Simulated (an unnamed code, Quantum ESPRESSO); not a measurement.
## Be2B (Fm-3m): zone-centre phonons

Wanted: the vibrations of Be2B (Fm-3m) at Γ, by two programs.

Main program and level: Quantum ESPRESSO 7.5; DFT LDA, scalar-relativistic, plane waves, JTH PAW pseudopotentials.

This is a report of a sequence of runs, with most program output left out.

## (1) Starting point

The structure is cubic, space group Fm-3m (No. 225). The conventional cell has a = 4.670 Å, b = 4.670 Å, c = 4.670 Å, α = 90.00°, β = 90.00°, γ = 90.00°. Be has 4 B at 2.02 Å nearest. Nearest to B lie 8 Be at 2.02 Å. Farther neighbours are not listed.

Structure file:

```
Be B
1.0
    -2.33500    0.00000    2.33500
     0.00000    2.33500    2.33500
    -2.33500    2.33500    0.00000
Be B
2 1
Direct
  0.75000 0.75000 0.75000
  0.25000 0.25000 0.25000
  0.00000 0.00000 0.00000
```

## (2) A first look

A cheap run with smearing and empty bands tells whether the crystal has a gap, which decides between fixed occupations and smearing later on.

probe.in

```
 &control
    calculation='scf',
    prefix='x',
    outdir='./tmp',
    pseudo_dir='./pseudo',
    tprnfor=.true.,
    tstress=.true.,
    verbosity='high',
 /
 &system
    ibrav=2,
    celldm(1)=8.825021,
    nat=3,
    ntyp=2,
    ecutwfc=50.0,
    ecutrho=250.0,
    occupations='smearing',
    smearing='gaussian',
    degauss=0.01,
 /
 &electrons
    conv_thr=1.0d-07,
    mixing_beta=0.7,
    electron_maxstep=100,
 /
ATOMIC_SPECIES
 Be      9.0122  Be.upf
 B      10.8100  B.upf
ATOMIC_POSITIONS crystal
 Be     0.750000000   0.750000000   0.750000000
 Be     0.250000000   0.250000000   0.250000000
 B      0.000000000   0.000000000   0.000000000
K_POINTS automatic
 6 6 6 0 0 0
```

On the command line:

```bash
> OMP_NUM_THREADS=1 mpirun -n 4 pw.x -nk 4 -in probe.in > probe.out
```

Read from the output:

* volume per atom: 8.487 Å³
* pressure: -14.20 GPa
* gap on the k-mesh: 0 eV

No gap opens on this mesh, so smearing is kept; the start stands at -14 GPa.

## (3) Relaxing the cell and atoms

Frequencies change by per cents with a per cent of volume, so the structure is first brought to rest at this level of theory.

relax.in

```
 &control
    calculation='vc-relax',
    prefix='x',
    outdir='./tmp',
    pseudo_dir='./pseudo',
    tprnfor=.true.,
    tstress=.true.,
    forc_conv_thr=2.0d-05,
    etot_conv_thr=1.0d-07,
    nstep=40,
 /
 &system
    ibrav=2,
    celldm(1)=8.825021,
    nat=3,
    ntyp=2,
    ecutwfc=50.0,
    ecutrho=250.0,
    occupations='smearing',
    smearing='mv',
    degauss=0.02,
 /
 &electrons
    conv_thr=1.0d-11,
    mixing_beta=0.7,
    electron_maxstep=100,
 /
 &ions
 /
 &cell
    press_conv_thr=0.1,
 /
ATOMIC_SPECIES
 Be      9.0122  Be.upf
 B      10.8100  B.upf
ATOMIC_POSITIONS crystal
 Be     0.750000000   0.750000000   0.750000000
 Be     0.250000000   0.250000000   0.250000000
 B      0.000000000   0.000000000   0.000000000
K_POINTS automatic
 12 12 12 0 0 0
```

On the command line:

```bash
> OMP_NUM_THREADS=1 mpirun -n 4 pw.x -nk 4 -in relax.in > relax.out
```

The steps of the relaxation:

```tsv
step	energy less that of the first step (eV)	largest force (eV/Å)	pressure (GPa)	volume (Å³)
1	0.0000	0.0000	-14.19	25.46
2	-0.1121	0.0000	-5.28	23.66
3	-0.1259	0.0000	0.83	22.71
4	-0.1262	0.0000	-0.04	22.84
5	-0.1262	0.0000	0.00	22.83
6	-0.1184	0.0000	0.02	22.83
```

```tsv
conventional cell, symmetrised	before	after	change
a (Å)	4.670	4.503	-3.6 %
b (Å)	4.670	4.503	-3.6 %
c (Å)	4.670	4.503	-3.6 %
volume (Å³/atom)	8.49	7.61	-10.3 %
```

Final coordinates:

```xyz
3
Lattice="-2.2517 0.0000 2.2517 0.0000 2.2517 2.2517 -2.2517 2.2517 0.0000" Properties=species:S:1:pos:R:3 pbc="T T T"
Be   -3.3776    3.3776    3.3776
Be   -1.1259    1.1259    1.1259
B     0.0000    0.0000    0.0000
```

The last row of the table of steps is pw.x's closing run on a basis chosen anew for the final cell, so its energy can jump.

This step gave:

```yaml
volume_per_atom: 7.611 Å³
pressure: 0.016 GPa
```

The volume changes by -10.3 % from the cell with which this run began.

## (4) Ground state

The response is built on this ground state, so it is converged far tighter than an energy would need. Smearing stays on, as the first look found no gap above 0.3 eV.

scf.in

```
 &control
    calculation='scf',
    prefix='x',
    outdir='./tmp',
    pseudo_dir='./pseudo',
    tprnfor=.true.,
    tstress=.true.,
 /
 &system
    ibrav=2,
    celldm(1)=8.51021397,
    nat=3,
    ntyp=2,
    ecutwfc=50.0,
    ecutrho=250.0,
    occupations='smearing',
    smearing='mv',
    degauss=0.02,
 /
 &electrons
    conv_thr=1.0d-12,
    mixing_beta=0.7,
    electron_maxstep=100,
 /
ATOMIC_SPECIES
 Be      9.0122  Be.upf
 B      10.8100  B.upf
ATOMIC_POSITIONS crystal
 Be     0.750000000   0.750000000   0.750000000
 Be     0.250000000   0.250000000   0.250000000
 B      0.000000000   0.000000000   0.000000000
K_POINTS automatic
 12 12 12 0 0 0
```

On the command line:

```bash
> OMP_NUM_THREADS=1 mpirun -n 4 pw.x -nk 4 -in scf.in > scf.out
```

The cell stands at 0.016 GPa, close enough for phonons.

## (5) Zone-centre response

At q = 0 one unit cell holds all displacements; symmetry groups them into irreducible representations that are solved one by one. With smeared occupations no response to a homogeneous field can be asked.

ph.in

```
phonons
 &inputph
    prefix='x',
    outdir='./tmp',
    fildyn='g.dyn',
    tr2_ph=1.0d-18,
    alpha_mix(1)=0.4,
    nmix_ph=8,
 /
0.000000000 0.000000000 0.000000000
```

On the command line:

```bash
> OMP_NUM_THREADS=1 mpirun -n 4 ph.x -nk 4 -in ph.in > ph.out
```

Read from the output:

| Item | Value |
| --- | --- |
| largest acoustic frequency at the zone centre before the sum rule | 2.29 cm⁻¹ |
| highest optical zone-centre mode (no LO-TO term) | 732.4 cm⁻¹ |
| lowest optical zone-centre mode | 520.3 cm⁻¹ |

The acoustic modes at Γ come out as far as 2.3 cm⁻¹ from zero, where they should vanish, a small numerical error.

## (6) Modes with the sum rule

A rigid shift of the crystal must cost nothing, but grids and finite bases break this; the acoustic sum rule is imposed before the matrix is diagonalised again.

dynmat.in

```
 &input
    fildyn='g.dyn',
    asr='simple',
    fileig='dynmat.eig',
 /
```

On the command line:

```bash
> dynmat.x -in dynmat.in > dynmat.out
```

Unit eigenvectors of the mass-weighted matrix after the sum rule; no LO-TO term. The modes at Γ (shares of kinetic energy by element, %):

```tsv
mode	frequency (cm⁻¹)	symmetry	Be %	B %
1	0.0	acoustic	63	37
2	0.0	acoustic	63	37
3	0.0	acoustic	63	37
4	520.3	T2g	100	0
5	520.3	T2g	100	0
6	520.3	T2g	100	0
7	732.4	T1u	37	63
8	732.4	T1u	37	63
9	732.4	T1u	37	63
```

Displacements in mode 5 (520.3 cm⁻¹), the largest set to 1:
```
Be1  0.00  0.00  1.00
Be2  0.00  0.00 -1.00
B3   0.00  0.00  0.00
```

Displacements in mode 9 (732.4 cm⁻¹), the largest set to 1:
```
Be1  0.00  0.00 -0.60
Be2  0.00  0.00 -0.60
B3   0.00  0.00  1.00
```

The rule moves no optical mode by more than 0.1 cm⁻¹.

## (7) Sum rules set otherwise (asr crystal)

The rule can be imposed in more than one way; the choices should agree where the raw error is small.

dynmat.in

```
 &input
    fildyn='g.dyn',
    asr='crystal',
    fileig='dynmat.eig',
 /
```

On the command line:

```bash
> dynmat.x -in dynmat.in > dynmat.out
```

Zone-centre frequencies as printed; negative means imaginary. Modes:

```tsv
mode	frequency (cm⁻¹)
1	0
2	0
3	0
4	520.3
5	520.3
6	520.3
7	732.4
8	732.4
9	732.4
```

Against the first rule no mode moves by more than 0.1 cm⁻¹.

## (8) Sum rules set otherwise (asr no)

Without the rule the raw error of the acoustic modes shows.

dynmat.in

```
 &input
    fildyn='g.dyn',
    asr='no',
    fileig='dynmat.eig',
 /
```

On the command line:

```bash
> dynmat.x -in dynmat.in > dynmat.out
```

Zone-centre frequencies as printed; negative means imaginary. Modes:

```tsv
mode	frequency (cm⁻¹)
1	2.29
2	2.29
3	2.29
4	520.3
5	520.3
6	520.3
7	732.4
8	732.4
9	732.4
```

Against the first rule no mode moves by more than 2.3 cm⁻¹.

## (9) Cross-check with the unnamed code

The same cell goes through another code, with its own cutoff. The potentials differ. Its k mesh is centred on Γ.

This step: DFT LDA, scalar-relativistic, plane waves, PAW (unnamed code).

input.yaml

```yaml
crystal:
  lattice:
    - [-2.251705646, 0.0, 2.251705646]
    - [0.0, 2.251705646, 2.251705646]
    - [-2.251705646, 2.251705646, 0.0]
  atoms:
    - { symbol: Be, position: [0.75, 0.75, 0.75] }
    - { symbol: Be, position: [0.25, 0.25, 0.25] }
    - { symbol: B, position: [0.0, 0.0, 0.0] }
kpoints:
  mp_grid: { grid: [12, 12, 12] }
hamiltonian:
  xc: lda
scf:
  occupations: { method: cold, width: 0.27211 }
output:
  eigenvalues: true
phonons:
  method: dfpt
```

On the command line:

```bash
> dft run input.yaml --threads 4 --pin off --max-ram 8192MiB --backend cpu --events-out ev --progress --plain --runs-dir out
```

It took 1.8 s on 4 threads; peak memory 0.37 GiB; 5.9 s of CPU time.

This step gave:

```
sum-rule residual before enforcement             : 8.50e-5 eV/Å²
highest optical zone-centre mode (no LO-TO term) : 729.5 cm⁻¹
lowest optical zone-centre mode                  : 516.9 cm⁻¹
```

## (10) The two compared: QE JTH and the unnamed code, PAW

Worked out from the results:

- root-mean-square difference: 3.16 cm⁻¹
- largest difference: 3.4 cm⁻¹

Optical modes, paired by symmetry label. Frequencies side by side, by row:

```tsv
q (reciprocal lattice)	mode	QE JTH (cm⁻¹)	unnamed code, PAW (cm⁻¹)
0 0 0	4	520.3	516.9
0 0 0	5	520.3	516.9
0 0 0	6	520.3	516.9
0 0 0	7	732.4	729.5
0 0 0	8	732.4	729.5
0 0 0	9	732.4	729.5
```

At the zone centre the largest difference (acoustic modes at Γ apart) is 0.5 % of the highest mode.

## (11) Results

```
space group after relaxation                                           : Fm-3m
volume per atom                                                        : 7.61 Å³
highest optical zone-centre mode (no LO-TO term)                       : 732.4 cm⁻¹
lowest optical zone-centre mode                                        : 520.3 cm⁻¹
imaginary optical modes at the zone centre (no q mesh in this session) : none
largest difference from the unnamed code, PAW                                    : 3.4 cm⁻¹
```

In words: At the LDA level the optical modes of Be2B (Fm-3m) at the zone centre run from 520 to 732 cm⁻¹. Of the 6 optical modes, 3 are Raman active alone and 3 are infrared active alone; inversion symmetry keeps the two sets apart. QE JTH and the unnamed code, PAW differ by 3.2 cm⁻¹ in the root mean square and by 3.4 cm⁻¹ at most, 0.5 % of the highest mode compared (acoustic modes at Γ left out); the two use different potentials, and the cell was not relaxed for the second set. These are harmonic frequencies at zero temperature: anharmonic shifts and linewidths and thermal expansion are left out. In a metal the frequencies hang on the k mesh and the smearing, most of all near Kohn anomalies. The runs are without spin polarisation, although the cell has an odd electron count or an open d or f shell, so a magnetic state was not tested.

[Host names and launcher messages were left out of these logs when they were recorded.]

[Logs are printed without paths, hosts, clocks, repeated set-up lines and the standing remarks that a program may print on its own settings, such as how far it seeks lower states.]

[Hosts, paths, dates, database ids (printed as entryN), source tags and the programs' standing remarks are cut or masked in the printed files.]
